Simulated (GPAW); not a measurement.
## O K-edge XANES of O on a N site in YN

What would an atomic-resolution core-loss or X-ray measurement see at and around this defect? System: O on a N site in YN.

Calculated with GPAW 26.7.0; X-ray absorption from dipole matrix elements to empty bands, plane-wave PAW PBE.

### Step 1. Starting point

The cell holds 16 atoms: 8 Y, 1 O and 7 N. Cell: a = 6.897 Å, b = 6.897 Å, c = 6.897 Å, α = 60.0°, β = 60.0°, γ = 60.0°. It derives from YN. O on a N site, neutral, in a 16-site supercell of YN.

### Step 2. Relaxation

Bond lengths around the absorber set the edge shape, so the atoms are relaxed before any spectrum.

File relax.py:

```python
import numpy as np
from ase import Atoms
from ase.parallel import parprint, paropen
from gpaw import GPAW, PW, FermiDirac, Mixer, MixerDif, setup_paths
from ase.optimize import BFGS

atoms = Atoms('Y8ON7',
    cell=[[0, 4.877, 4.877],
     [4.877, 0, 4.877],
     [4.877, 4.877, 0]],
    scaled_positions=[[0, 0, 0],
     [0.998488, 0.9936403, 0.5014397],
     [0.9995833, 0.4980649, 0.0039113],
     [0.501466, 0.0016163, 0.9946516],
     [0.002759, 0.4986925, 0.4975877],
     [0.4986574, 0.0061816, 0.4910296],
     [0.5094831, 0.4952887, 0.9971858],
     [0.5, 0.5, 0.5],
     [0.2526634, 0.2462344, 0.2494057],
     [0.25, 0.25, 0.75],
     [0.25, 0.75, 0.25],
     [0.75, 0.25, 0.25],
     [0.25, 0.75, 0.75],
     [0.75, 0.25, 0.75],
     [0.75, 0.75, 0.25],
     [0.75, 0.75, 0.75]],
    magmoms=[0.0, 0.0, 0.0, 0.0, 0.0, 0.0, 0.0, 0.0, 0.5, 0.0, 0.0, 0.0, 0.0, 0.0, 0.0, 0.0],
    pbc=True)
atoms.calc = GPAW(legacy_gpaw=True, mode=PW(450, force_complex_dtype=True), xc='PBE', setups={},
    kpts={'size': (3, 3, 3), 'gamma': True}, occupations=FermiDirac(0.08),
    charge=0, mixer=MixerDif(0.05, 8, 50), maxiter=150,
    convergence={'density': 0.0001, 'eigenstates': 1e-6}, txt='relax.txt')
steps = []
opt = BFGS(atoms, logfile='-')
opt.attach(lambda: steps.append([atoms.get_potential_energy(), float(np.linalg.norm(atoms.get_forces(), axis=1).max())]))
done = opt.run(fmax=0.06, steps=35)
out = dict(done=bool(done), steps=steps, frac=atoms.get_scaled_positions().tolist())
import json
with paropen('out.json', 'w') as f:
    json.dump(out, f)
```

Run with:

```
OMP_NUM_THREADS=1 mpirun -n 4 gpaw python relax.py
```

Numbers of over 12 decimals in the logs are rounded to 6 here.

What it wrote:

```text
Input parameters:
  convergence: {density: 0.0001,
                eigenstates: 1e-06}
  kpts: {gamma: True,
         size: (3, 3, 3)}
  maxiter: 150
  mixer: {backend: pulay,
          beta: 0.05,
          method: difference,
          nmaxold: 8,
          weight: 50}
  mode: {ecut: 450.000000,
         force_complex_dtype: True,
         name: pw}
  occupations: {fixmagmom: False,
                name: fermi-dirac,
[...]
14 N    -0.00325   -0.00961   -0.00290
 15 N     0.01404   -0.00764    0.00376
Step     Time          Energy          fmax
BFGS:    0 23:44:27     -124.187339        1.261899
BFGS:    1 23:45:55     -124.243778        0.835142
BFGS:    2 23:47:29     -124.283262        0.243598
BFGS:    3 23:48:32     -124.286734        0.235541
BFGS:    4 23:49:43     -124.292604        0.176799
BFGS:    5 23:50:44     -124.295195        0.115332
BFGS:    6 23:51:21     -124.295777        0.051278
[key lines of the parts left out:]
Converged after 4 iterations.
Dipole moment: (3.433386, 2.447195, 2.255248) |e|*Ang
Free energy:   -124.295777
Fermi level: 9.88701
```

It took 9.7 min on 4 MPI ranks of Arm Neoverse V1, shared host; peak memory 0.57 GiB; 39 min of CPU time.

In 6 steps the energy fell by 109 meV (energies extrapolated to zero smearing) and the largest force to 0.051 eV/Å. Atom 6 (Y; the text counts from 1, the script from 0) is among those that moved most, by 0.08 Å.

### Step 3. The field without a hole

The ground state comes first: it tells whether the system has a gap, which decides how the excited electron is treated.

File scf.py:

```python
import numpy as np
from ase import Atoms
from ase.parallel import parprint, paropen
from gpaw import GPAW, PW, FermiDirac, Mixer, MixerDif, setup_paths
from gpaw.test import gen
setup_paths.insert(0, '.')
gen('O', name='nch1s', xcname='PBE', corehole=(1, 0, 0), write_xml=True)
from gpaw.mpi import world
world.barrier()

atoms = Atoms('Y8ON7',
    cell=[[0, 4.877, 4.877],
     [4.877, 0, 4.877],
     [4.877, 4.877, 0]],
    scaled_positions=[[0.0010942, 0.9991764, 0.9988592],
     [0.9975612, 0.9968068, 0.5019593],
     [0.9985891, 0.5013682, 0.9971549],
     [0.5031992, 0.9967971, 0.9965381],
     [0.9981098, 0.5018687, 0.5020767],
     [0.5033432, 0.9968279, 0.5012221],
     [0.5037535, 0.5027282, 0.9959295],
     [0.5008054, 0.499443, 0.4990165],
     [0.2511687, 0.2489845, 0.2491079],
     [0.2507739, 0.2495057, 0.7490105],
     [0.2505829, 0.749335, 0.2492806],
     [0.7506067, 0.2495763, 0.2491291],
     [0.250604, 0.7494628, 0.7491862],
     [0.7506595, 0.2495521, 0.7491481],
     [0.7508431, 0.7493851, 0.2491304],
     [0.7510807, 0.7490679, 0.7490042]],
    magmoms=[0.0, 0.0, 0.0, 0.0, 0.0, 0.0, 0.0, 0.0, 0.5, 0.0, 0.0, 0.0, 0.0, 0.0, 0.0, 0.0],
    pbc=True)
atoms.calc = calc = GPAW(legacy_gpaw=True, mode=PW(450, force_complex_dtype=True), xc='PBE', setups={8: 'nch1s'},
    kpts={'size': (2, 2, 2), 'gamma': True}, occupations=FermiDirac(0.05),
    charge=0, mixer=MixerDif(0.05, 8, 50), maxiter=150,
    convergence={'density': 0.0001, 'eigenstates': 1e-6}, txt='scf.txt')
energy = atoms.get_potential_energy() + calc.get_reference_energy()
ef = calc.get_fermi_level()
out = dict(energy=energy, fermi=ef, forces=atoms.get_forces().tolist(), magmoms=atoms.get_magnetic_moments().tolist())
parprint(f'all-electron energy {energy:.4f} eV, Fermi level {ef:.4f} eV')
ev = np.array([[calc.get_eigenvalues(k, s) for k in range(len(calc.get_ibz_k_points()))] for s in range(calc.get_number_of_spins())])
out['homo'], out['lumo'], out['counts'] = ev[ev < ef].max(), ev[ev > ef].min(), sorted(set((ev < ef).sum((0, 2)).tolist()))
out['filled'] = (ev[:, 0] < ef).sum(1).tolist()
import json
with paropen('out.json', 'w') as f:
    json.dump(out, f)
```

Run with:

```
OMP_NUM_THREADS=1 mpirun -n 4 gpaw python scf.py
```

What it wrote:

```text
Input parameters:
  convergence: {density: 0.0001,
                eigenstates: 1e-06}
  kpts: {gamma: True,
         size: (2, 2, 2)}
  maxiter: 150
  mixer: {backend: pulay,
          beta: 0.05,
          method: difference,
          nmaxold: 8,
          weight: 50}
  mode: {ecut: 450.000000,
         force_complex_dtype: True,
         name: pw}
  occupations: {fixmagmom: False,
                name: fermi-dirac,
                width: 0.05}
  setups: {8: nch1s}
  xc: PBE

Initialize ...

[... PAW data sets ...]

Reference energy: -749143.974406  # eV

Spin-polarized calculation.
Initial magnetic moment: 0.500000

[... convergence settings ...]
Symmetries present (total): 1
  [... symmetry matrices ...]

8 k-points: 2 x 2 x 2 Monkhorst-Pack grid + [1/4,1/4,1/4]
8 k-points in the irreducible part of the Brillouin zone
       k-points in crystal coordinates                weights
   0:     0.00000000    0.00000000    0.00000000          1/8
   1:     0.00000000    0.00000000    0.50000000          1/8
   2:     0.00000000    0.50000000    0.00000000          1/8
   3:     0.00000000    0.50000000    0.50000000          1/8
   4:     0.50000000    0.00000000    0.00000000          1/8
   5:     0.50000000    0.00000000    0.50000000          1/8
   6:     0.50000000    0.50000000    0.00000000          1/8
   7:     0.50000000    0.50000000    0.50000000          1/8

Wave functions: Plane wave expansion
  Cutoff energy: 450.000 eV
  Number of coefficients (min, max): 4988, 5029
  Pulay-stress correction: 0.000000 eV/Ang^3 (de/decut=0.000000)
  Using FFTW library
  Wavefunction extrapolation:
    Improved wavefunction reuse through dual PAW basis

Occupation numbers: Fermi-Dirac:
  width: 0.0500  # eV

Eigensolver
   Davidson(niter=2)

Densities:
  Coarse grid: 35*35*35 grid
  Fine grid: 70*70*70 grid
  Total Charge: 0.000000

Density mixing:
  Method: difference
  Backend: pulay
  Linear mixing parameter: 0.05
  old densities: 8
  Width of damping distribution: 1.1
  Damping of long wavelength oscillations: 50

[... Hamiltonian set-up ...]
Number of atoms: 16
Number of atomic orbitals: 136
Number of bands in calculation: 82
Number of valence electrons: 129
Bands to converge: occupied

... initialized

Initializing position-dependent things.

Density initialized from atomic densities
Creating initial wave functions:
  82 bands from LCAO basis set

                      Y

                        Y
                Y     N     Y

               N     Y
                N     Y

         N     Y     N     Y
             N

               N
       O

Atomic positions and initial magnetic moments

Positions:
   0 Y      9.744420    4.876773    4.878320    ( 0.0000,  0.0000,  0.0000)
   1 Y      7.309482    7.313161    9.726533    ( 0.0000,  0.0000,  0.0000)
   2 Y      7.308297    9.733243    7.315292    ( 0.0000,  0.0000,  0.0000)
   3 Y      9.721496    7.314219    7.315482    ( 0.0000,  0.0000,  0.0000)
   4 Y      4.896242    7.316410    7.315395    ( 0.0000,  0.0000,  0.0000)
   5 Y      7.305990    4.899265    7.316334    ( 0.0000,  0.0000,  0.0000)
   6 Y      7.308954    7.313954    4.908611    ( 0.0000,  0.0000,  0.0000)
[...]
13 N      4.870661    7.314562    4.878032    ( 0.0000,  0.0000,  0.0000)
  14 N      4.869760    4.876871    7.316613    ( 0.0000,  0.0000,  0.0000)
  15 N      7.306098    7.315914    7.316225    ( 0.0000,  0.0000,  0.0000)

Unit cell:
           periodic     x           y           z      points  spacing
  1. axis:    yes    0.000000    4.877000    4.877000    35     0.1609
  2. axis:    yes    4.877000    0.000000    4.877000    35     0.1609
  3. axis:    yes    4.877000    4.877000    0.000000    35     0.1609

  Lengths:   6.897120   6.897120   6.897120
  Angles:   60.000000  60.000000  60.000000

Effective grid spacing dv^(1/3) = 0.1756

iter:   1  -137.322404                   +0.5040
iter:   2  -133.046563   -0.87  -0.88    +0.1546
iter:   3  -124.024820   +0.04  -0.94    -0.0209
iter:   4  -124.202689   -0.81  -1.33    -0.0156
iter:   5  -126.497233   -0.92  -1.41    -0.0065
iter:   6  -124.126786   -0.64  -1.37    -0.0046
iter:   7  -124.304078   -1.13  -2.26    -0.0032
iter:   8  -124.170622   -2.66  -2.09    -0.0022
iter:   9  -124.167819   -3.40  -2.52    -0.0008
iter:  10  -124.154505c  -3.15  -2.56    -0.0003
iter:  11  -124.152790c  -3.23  -2.78    -0.0001
iter:  12  -124.154202c  -4.41  -3.08    -0.0000
iter:  13  -124.153194c  -3.75  -2.97    -0.0000
iter:  14  -124.153167c  -5.55  -3.67    -0.0000
iter:  15  -124.153158c  -5.24  -3.84    -0.0000
iter:  16  -124.153127c  -6.32c -3.86    -0.0000
iter:  17  -124.153122c  -6.13c -4.21c   -0.0000

Converged after 17 iterations.

Dipole moment: (3.429549, 2.443654, 2.251512) |e|*Ang

Total magnetic moment: (0.000000, 0.000000, -0.000010)
Local magnetic moments:
   0 Y  ( 0.000000,  0.000000, -0.000000)
   1 Y  ( 0.000000,  0.000000, -0.000001)
   2 Y  ( 0.000000,  0.000000, -0.000001)
   3 Y  ( 0.000000,  0.000000, -0.000001)
   4 Y  ( 0.000000,  0.000000, -0.000001)
   5 Y  ( 0.000000,  0.000000, -0.000001)
   6 Y  ( 0.000000,  0.000000, -0.000001)
   7 Y  ( 0.000000,  0.000000, -0.000000)
   8 O  ( 0.000000,  0.000000,  0.000000)
   9 N  ( 0.000000,  0.000000,  0.000001)
  10 N  ( 0.000000,  0.000000,  0.000000)
  11 N  ( 0.000000,  0.000000,  0.000001)
  12 N  ( 0.000000,  0.000000,  0.000000)
  13 N  ( 0.000000,  0.000000,  0.000000)
  14 N  ( 0.000000,  0.000000,  0.000000)
  15 N  ( 0.000000,  0.000000,  0.000000)

Energy contributions relative to reference atoms: (reference = -749143.974406)

Kinetic:        +74.494558
Potential:      -68.990344
External:        +0.000000
XC:            -126.954569
Entropy (-ST):   -0.026747
Local:           -2.689394
SIC:             +0.000000
--------------------------
Free energy:   -124.166495
Extrapolated:  -124.153122

Spin contamination: 0.000008 electrons
Showing only first 2 kpts
                      Up                     Down
 Kpt  Band  Eigenvalues  Occupancy  Eigenvalues  Occupancy
  0    62      8.58244    1.00000      8.58244    1.00000
  0    63      8.58284    1.00000      8.58284    1.00000
  0    64      8.70245    1.00000      8.70245    1.00000
  0    65      8.70259    1.00000      8.70259    1.00000

  1    62      7.27994    1.00000      7.27994    1.00000
  1    63      7.28037    1.00000      7.28037    1.00000
  1    64     10.81869    0.00000     10.81869    0.00000
  1    65     11.06422    0.00000     11.06421    0.00000

Fermi level: 9.74379

No gap
No difference between direct/indirect transitions

Forces in eV/Ang:
  0 Y     0.02096   -0.00724   -0.01123
  1 Y    -0.01574    0.02126   -0.00939
  2 Y    -0.00190   -0.05717    0.01343
  3 Y    -0.01976    0.01000    0.01467
  4 Y     0.00615   -0.00440    0.01447
  5 Y     0.01250    0.02230    0.00856
  6 Y    -0.01319    0.01801   -0.02858
[...]
13 N    -0.00790   -0.00060   -0.00241
 14 N    -0.00173   -0.00243   -0.00606
 15 N     0.02131   -0.00837   -0.00029
Scalar-relativistic atomic PBE calculation for O (Oxygen, Z=8)
Core hole in 1s state (1s occupation: 2.0)
300 radial gridpoints.
|------------------------------------------------|
|------------------------------------------------|
[... the atom generator's iteration count ...]

Energy contributions:
-------------------------
Kinetic:      +74.889487
XC:            -8.275248
Potential:   -141.614183
-------------------------
Total:        -74.999944

state      eigenvalue         ekin         rmax
-----------------------------------------------
1s^2.0 :   -18.913699    29.145489        0.129
2s^2.0 :    -0.880545     3.220963        0.871
2p^4.0 :    -0.331818     2.539146        0.819
-----------------------------------------------
(units: Bohr and Hartree)

Generating PAW setup
Kinetic energy of the core from tauc = 58.337696
Cutoffs:
rc(s)=1.300
rc(p)=1.130
rc(d)=1.170
rc(vbar)=1.300
rc(comp)=1.260
rc(nct)=1.300

Kinetic energy of the core states: 58.290978
Charge: 0.0
Core electrons: 2.0
Valence electrons: 6.0
Pseudo-core charge: 0.000736
Shape function alpha=6.299
Pseudo-electron charge 5.680117
state    eigenvalue         norm
--------------------------------
2s(2) :    -0.880545     1.081993
*s    :     0.119455
2p(4) :    -0.331818     0.878848
*p    :     0.668182
*d    :     0.000000
--------------------------------

Diagonalizing with gridspacing h=0.050

state   all-electron     PAW
-------------------------------
2s:      -0.880545    -0.881653
2p:      -0.331818    -0.335594
*d:                    0.049820
*f:                    0.077145
-------------------------------
all-electron energy -749268.1275 eV, Fermi level 9.7438 eV
```

Run time: 93 s. Hardware: 4 MPI ranks; peak memory 0.55 GiB; 6.2 min of CPU time.

The mesh shows no gap, so the system is treated as a metal and the core electron is put at the Fermi level (neutral cell).

### Step 4. Cell without a hole, the energy reference

The photon energy needs a difference of total energies, so the cell and mesh of the coming hole run are first run without a hole.

Changes to scf.py since step 3:

```diff
@@ -33,3 +33,3 @@
 atoms.calc = calc = GPAW(legacy_gpaw=True, mode=PW(450, force_complex_dtype=True), xc='PBE', setups={8: 'nch1s'},
-    kpts={'size': (2, 2, 2), 'gamma': True}, occupations=FermiDirac(0.05),
+    kpts={'size': (3, 3, 3), 'gamma': True}, occupations=FermiDirac(0.1),
     charge=0, mixer=MixerDif(0.05, 8, 50), maxiter=150,
```

What it wrote:

```text
Input parameters:
  convergence: {density: 0.0001,
                eigenstates: 1e-06}
  kpts: {gamma: True,
         size: (3, 3, 3)}
  maxiter: 150
  mixer: {backend: pulay,
          beta: 0.05,
          method: difference,
          nmaxold: 8,
          weight: 50}
  mode: {ecut: 450.000000,
         force_complex_dtype: True,
         name: pw}
  occupations: {fixmagmom: False,
                name: fermi-dirac,
[...]
2s(2) :    -0.880545     1.081993
*s    :     0.119455
2p(4) :    -0.331818     0.878848
*p    :     0.668182
*d    :     0.000000
--------------------------------

Diagonalizing with gridspacing h=0.050

state   all-electron     PAW
-------------------------------
2s:      -0.880545    -0.881653
2p:      -0.331818    -0.335594
*d:                    0.049820
*f:                    0.077145
-------------------------------
all-electron energy -749268.2455 eV, Fermi level 9.8612 eV
[key lines of the parts left out:]
Converged after 17 iterations.
Dipole moment: (3.432729, 2.447356, 2.255353) |e|*Ang
Free energy:   -124.311386
Fermi level: 9.86117
```

The job ended after 2.8 min (4 MPI ranks; peak memory 0.57 GiB).

Reference energy: -749268.245 eV with the cores included.

(Continued in part 2 of 3.)

[Banner, clock and machine lines of the logs are left out without a mark of their own.]

[Logs are printed without paths, hosts, clocks, repeated set-up lines and the standing remarks that a program may print on its own settings, such as how far it seeks lower states.]

[Hosts, paths, dates, database ids (printed as entryN), source tags and the programs' standing remarks are cut or masked in the printed files.]

[Lists of maxima count a maximum above −3 eV only where it reaches 4 % of the highest in the window and stands out from its surroundings by 2 % of it (1.5 % where it reaches 55 %); shoulders and weaker maxima are passed over, and of the rest the first, up to two pre-edge ones and the few strongest are named.]
